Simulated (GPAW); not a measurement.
# Cost against accuracy in the optics of Ca3SiS (model structure)

Settings are changed, step by step, from a base run on Ca3SiS (model structure). The structure is a model built here, which may or may not match a known phase. It was built so: All Ge replaced by Si and O replaced by S in the Pm-3m structure of Ca3GeO. The cell given below was relaxed beforehand with the unnamed code.

Program: GPAW 26.7.0. Level of theory: DFT, PBE, plane-wave PAW (GPAW data sets), scalar-relativistic, RPA, optical limit. Results are calculated unless marked as measured.

This is a report of a sequence of runs, with most program output left out.

## Step 1: The structure

It takes space group Pm-3m (No. 221, cubic). Conventional cell: a = 5.232 Å, b = 5.232 Å, c = 5.232 Å, α = 90.00°, β = 90.00°, γ = 90.00°. Nearest to Ca lie 2 S at 2.62 Å and 4 Si at 3.70 Å and 8 Ca at 3.70 Å. Nearest to S lie 6 Ca at 2.62 Å. Si has 12 Ca at 3.70 Å nearest. All Ge replaced by Si and O replaced by S in the Pm-3m structure of Ca3GeO. Farther neighbours and most contacts between anions are not listed.

## Step 2: Ground state

The self-consistent density comes first; it also tells whether there is a gap, which decides the occupations and the need for a Drude term.

This step: DFT, PBE, plane-wave PAW (GPAW data sets), scalar-relativistic, ground state (GPAW 26.7.0).

Contents of gs.py:

```python
from ase import Atoms
from ase.dft.bandgap import bandgap
from gpaw import GPAW, PW, FermiDirac

atoms = Atoms(['Ca', 'Ca', 'Ca', 'S', 'Si'],
              cell=[[5.23177891, 0.00000000, 0.00000000],
                    [0.00000000, 5.23177891, 0.00000000],
                    [0.00000000, 0.00000000, 5.23177891]],
              scaled_positions=[[0.50000000, 0.00000000, 0.50000000],
                                [1.00000000, 0.50000000, 0.50000000],
                                [0.50000000, 0.50000000, 0.00000000],
                                [0.50000000, 0.50000000, 0.50000000],
                                [0.00000000, 1.00000000, 1.00000000]],
              pbc=[True, True, True])
atoms.calc = GPAW(mode=PW(450), xc='PBE', kpts={'size': (5, 5, 5), 'gamma': True},
                  occupations=FermiDirac(0.05), maxiter=150, txt='gs.txt')
print('energy (eV)', atoms.get_potential_energy())
print('Fermi level (eV)', atoms.calc.get_fermi_level())
print('valence electrons', atoms.calc.get_number_of_electrons())
print('gap (eV)', bandgap(atoms.calc, output=None)[0])
print('direct gap (eV)', bandgap(atoms.calc, direct=True, output=None)[0])
atoms.calc.write('gs.gpw')
```

Launch:

```bash
> OMP_NUM_THREADS=1 python gs.py
```

It took 20 s on 1 thread of Arm Neoverse V1, shared host; peak memory 0.17 GiB.

Numbers from this step:

- energy: -19.64 eV
- Fermi energy: 5.045 eV
- gap on the k-mesh: 0.1578 eV
- direct gap on the mesh: 0.1578 eV
- electrons: 40

There is a gap, 0.16 eV on this mesh (points off the mesh can give less), so no carriers' term is needed.

## Step 3: Bands for the response

At the fixed density, many empty bands are solved on the mesh of the response, since the spectrum sums over them.

This step: DFT, PBE, plane-wave PAW (GPAW data sets), scalar-relativistic, bands at fixed density (GPAW 26.7.0).

Contents of nscf.py:

```python
from ase.dft.bandgap import bandgap
from gpaw import GPAW, FermiDirac

calc = GPAW('gs.gpw').fixed_density(kpts={'size': (6, 6, 6), 'gamma': True}, nbands=55, convergence={'bands': 49},
                                    occupations=FermiDirac(0.001), txt='nscf.txt')
print('gap (eV)', bandgap(calc, output=None)[0])
print('direct gap (eV)', bandgap(calc, direct=True, output=None)[0])
calc.write('full.gpw', mode='all')
```

Launch:

```bash
> OMP_NUM_THREADS=1 python nscf.py
```

Run time: 76 s. Hardware: 1 thread; peak memory 0.24 GiB.

Read-outs, printed or worked out from the files:

* gap on the k-mesh: 0.1535 eV
* direct gap on the mesh: 0.1535 eV

## Step 4: Dielectric function, RPA

Transitions between filled and empty bands, summed over the zone, give the optical response, so mesh, band count and broadening shape it.

The induced potential is part of this response.

This step: DFT, PBE, plane-wave PAW (GPAW data sets), scalar-relativistic, RPA, optical limit (GPAW 26.7.0).

Contents of df.py:

```python
from gpaw.response.df import DielectricFunction

df = DielectricFunction('full.gpw', frequencies={'type': 'nonlinear', 'domega0': 0.03, 'omega2': 8},
                        ecut=30,
                        eta=0.2,
                        nbands=49,
                        txt='df.txt')
for direction in ['x']:
    df.get_dielectric_function(xc='RPA', direction=direction, filename=f'df_{direction}.csv')
```

Launch:

```bash
> OMP_NUM_THREADS=1 python df.py
```

Elapsed: 14 s, on 1 thread; peak memory 0.31 GiB.

This step gave:

```
electronic dielectric constant ε∞, mean over x, y and z (by symmetry where fewer were run) : 100.0
```

Sum at mesh points, not converged in k; values under the direct gap are tails of Lorentzian lines. Table of Im ε, E ∥ x by photon energy; read off at these points:

```tsv
photon energy (eV)	Im ε, E ∥ x
0.000	0
0.182	60.9
0.250	54.3
0.500	23.8
0.750	16.1
1.000	13.5
1.250	11.5
1.500	11.5
1.750	12.1
2.000	12.2
2.250	11.2
2.500	9.27
2.750	10.1
3.000	9.64
3.250	7.54
3.500	6.52
3.750	5.54
4.000	4.41
4.250	4.05
4.500	3.79
4.750	3.81
5.000	3.80
5.250	3.59
5.500	2.67
5.750	2.11
6.000	2.00
6.250	1.86
6.500	1.68
6.750	1.89
7.000	2.21
7.250	2.12
7.500	2.19
7.750	2.67
8.000	2.59
8.250	2.16
8.500	1.99
8.750	1.90
9.000	2.05
9.250	1.68
9.500	1.25
9.750	1.05
10.000	1.13
10.250	1.15
10.500	0.985
10.750	0.869
11.000	0.883
11.250	0.953
11.500	1.01
11.750	0.872
12.000	0.645
12.250	0.542
12.500	0.457
12.750	0.412
13.000	0.461
13.250	0.544
13.500	0.508
13.750	0.404
```

The Im ε, E ∥ x has its highest peak at 0.182 eV. 

## Step 5: Local-field cutoff, 130 eV

The size of the dielectric matrix is changed.

Edit df.py of step 4 so:

```diff
@@ -3,3 +3,3 @@
 df = DielectricFunction('full.gpw', frequencies={'type': 'nonlinear', 'domega0': 0.03, 'omega2': 8},
-                        ecut=30,
+                        ecut=130,
                         eta=0.2,
```

Launch:

```bash
> OMP_NUM_THREADS=1 python df.py
```

Elapsed: 87 s, on 1 thread; peak memory 4.8 GiB.

This step gave:

* electronic dielectric constant ε∞, mean over x, y and z (by symmetry where fewer were run): 99.70

The Im ε has structure finer than the step of the table below, so its rows give means over 0.5 eV, whole bins alone (the curve runs from 0 to 13.8 eV). Peaks (eV: height): base run 0.18: 60.9; local-field cutoff, 130 eV 0.18: 60.9.

The runs together. Im ε against photon energy; means over each step:

```tsv
photon energy (eV)	base run	local-field cutoff, 130 eV
0.5	27.5	27.4
1.0	13.7	13.6
1.5	11.6	11.3
2.0	12.0	11.7
2.5	9.76	9.46
3.0	9.40	9.18
3.5	6.46	6.41
4.0	4.58	4.63
4.5	3.84	3.83
5.0	3.80	3.77
5.5	2.73	2.77
6.0	1.99	1.98
6.5	1.76	1.75
7.0	2.12	1.97
7.5	2.28	1.99
8.0	2.53	2.30
8.5	2.00	1.86
9.0	1.94	1.83
9.5	1.29	1.36
10.0	1.12	1.10
10.5	0.994	0.996
11.0	0.891	0.843
11.5	0.977	0.957
12.0	0.667	0.682
12.5	0.465	0.455
13.0	0.468	0.425
13.5	0.494	0.441
```

ε∞ goes from 100 to 99.7, at 1.8 times the base run's time with the bands' step included (this step alone took 87 s, against 14 s).

## Step 6: A changed input

In this try the input is made faulty on purpose, to show what that does.

Contents of df.py:

```python
from gpaw.response.df import DielectricFunction

df = DielectricFunction('full.gpw', frequencies={'type': 'nonlinear', 'domega0': 0.03, 'omega2': 8},
                        ecut=30,
                        eta=0.2,
                        nbands=109,
                        txt='df.txt')
for direction in ['x']:
    df.get_dielectric_function(xc='RPA', direction=direction, filename=f'df_{direction}.csv')
```

Launch:

```bash
> OMP_NUM_THREADS=1 python df.py
```

It took 1.3 s on 1 thread; peak memory 0.13 GiB.

The run ended with an error.

The fault put into the input: more bands than the ground-state file holds.

The base run's input doesn't have this fault.

## Step 7: Broadening, 0.02 eV

Only the lines' width or shape changes, not the transitions.

Edit df.py of step 6 so:

```diff
@@ -4,4 +4,4 @@
                         ecut=30,
-                        eta=0.2,
-                        nbands=109,
+                        eta=0.02,
+                        nbands=49,
                         txt='df.txt')
```

Launch:

```bash
> OMP_NUM_THREADS=1 python df.py
```

Wall time 14 s (1 thread); peak memory 0.31 GiB.

This step gave:

```
electronic dielectric constant ε∞, mean over x, y and z (by symmetry where fewer were run) : 229.1
```

The Im ε has structure finer than the step of the table below, so its rows give means over 0.5 eV, whole bins alone (the curve runs from 0 to 13.8 eV). Peaks (eV: height): base run 0.18: 60.9; broadening, 0.02 eV 0.15: 579.

The runs together. Im ε against photon energy; means over each step:

```tsv
photon energy (eV)	base run	broadening, 0.02 eV
0.5	27.5	17.3
1.0	13.7	14.4
1.5	11.6	11.3
2.0	12.0	14.1
2.5	9.76	8.35
3.0	9.40	11.6
3.5	6.46	6.00
4.0	4.58	4.35
4.5	3.84	3.51
5.0	3.80	4.28
5.5	2.73	2.45
6.0	1.99	1.77
6.5	1.76	1.38
7.0	2.12	2.22
7.5	2.28	2.13
8.0	2.53	2.93
8.5	2.00	1.95
9.0	1.94	2.17
9.5	1.29	1.08
10.0	1.12	1.11
10.5	0.994	0.933
11.0	0.891	0.811
11.5	0.977	1.14
12.0	0.667	0.553
12.5	0.465	0.378
13.0	0.468	0.421
13.5	0.494	0.519
```

ε∞ goes from 100 to 229, at about the same cost with the bands' step included (this step alone took 14 s, against 14 s).

## Step 8: Cost and result

Missteps, static runs and runs along another axis are left out of this table.

Times include the step that made the bands; memory is that of the last step alone.

Times are for 1 thread of Arm Neoverse V1, shared host. The series side by side:

```tsv
no.	run	electronic dielectric constant ε∞, mean over x, y and z (by symmetry where fewer were run)	time	memory (GiB)
1	dielectric function, RPA	100.0	91 s	0.31
2	local-field cutoff, 130 eV	99.70	2.7 min	4.8
3	broadening, 0.02 eV	229.1	91 s	0.31
```

## Step 9: Results

```yaml
electronic_dielectric_constant_eps_infinity_mean_over_x_y_and_z_by_symmetry_where_fewer_were_run_rpa: 100
```

ε∞, missteps apart, moves most in “broadening, 0.02 eV” (+129 %). It changes by under 1 % in “local-field cutoff, 130 eV”. On the mesh the gap is 0.15 eV and the least direct gap 0.15 eV. Across the runs of step 8 the electronic dielectric constant ε∞, mean over x, y and z (by symmetry where fewer were run) runs from 99.7 (local-field cutoff, 130 eV) to 229 (broadening, 0.02 eV), while the wall time spans a factor of 1.8. Excitons and phonon-assisted transitions are missing; PBE gaps are as a rule too small, which pulls the onset down and ε∞ up. The curves end at 14 eV, about where the summed bands run out. The gap is small and seen on the mesh alone; bands may touch between the points, and no carriers' term was added. In the base run the sum runs over mesh points 0.20 Å⁻¹ apart with no interpolation, so peaks are partly noise of the mesh; over so small a direct gap single mesh points weigh heavily, so ε∞, n and their changes from run to run can be far off.

[Machine, clock and banner lines and Python warnings are left out of the logs.]

[Logs are printed without paths, hosts, clocks, repeated set-up lines and the standing remarks that a program may print on its own settings, such as how far it seeks lower states.]

[Hosts, paths, dates, database ids (printed as entryN), source tags and the programs' standing remarks are cut or masked in the printed files.]
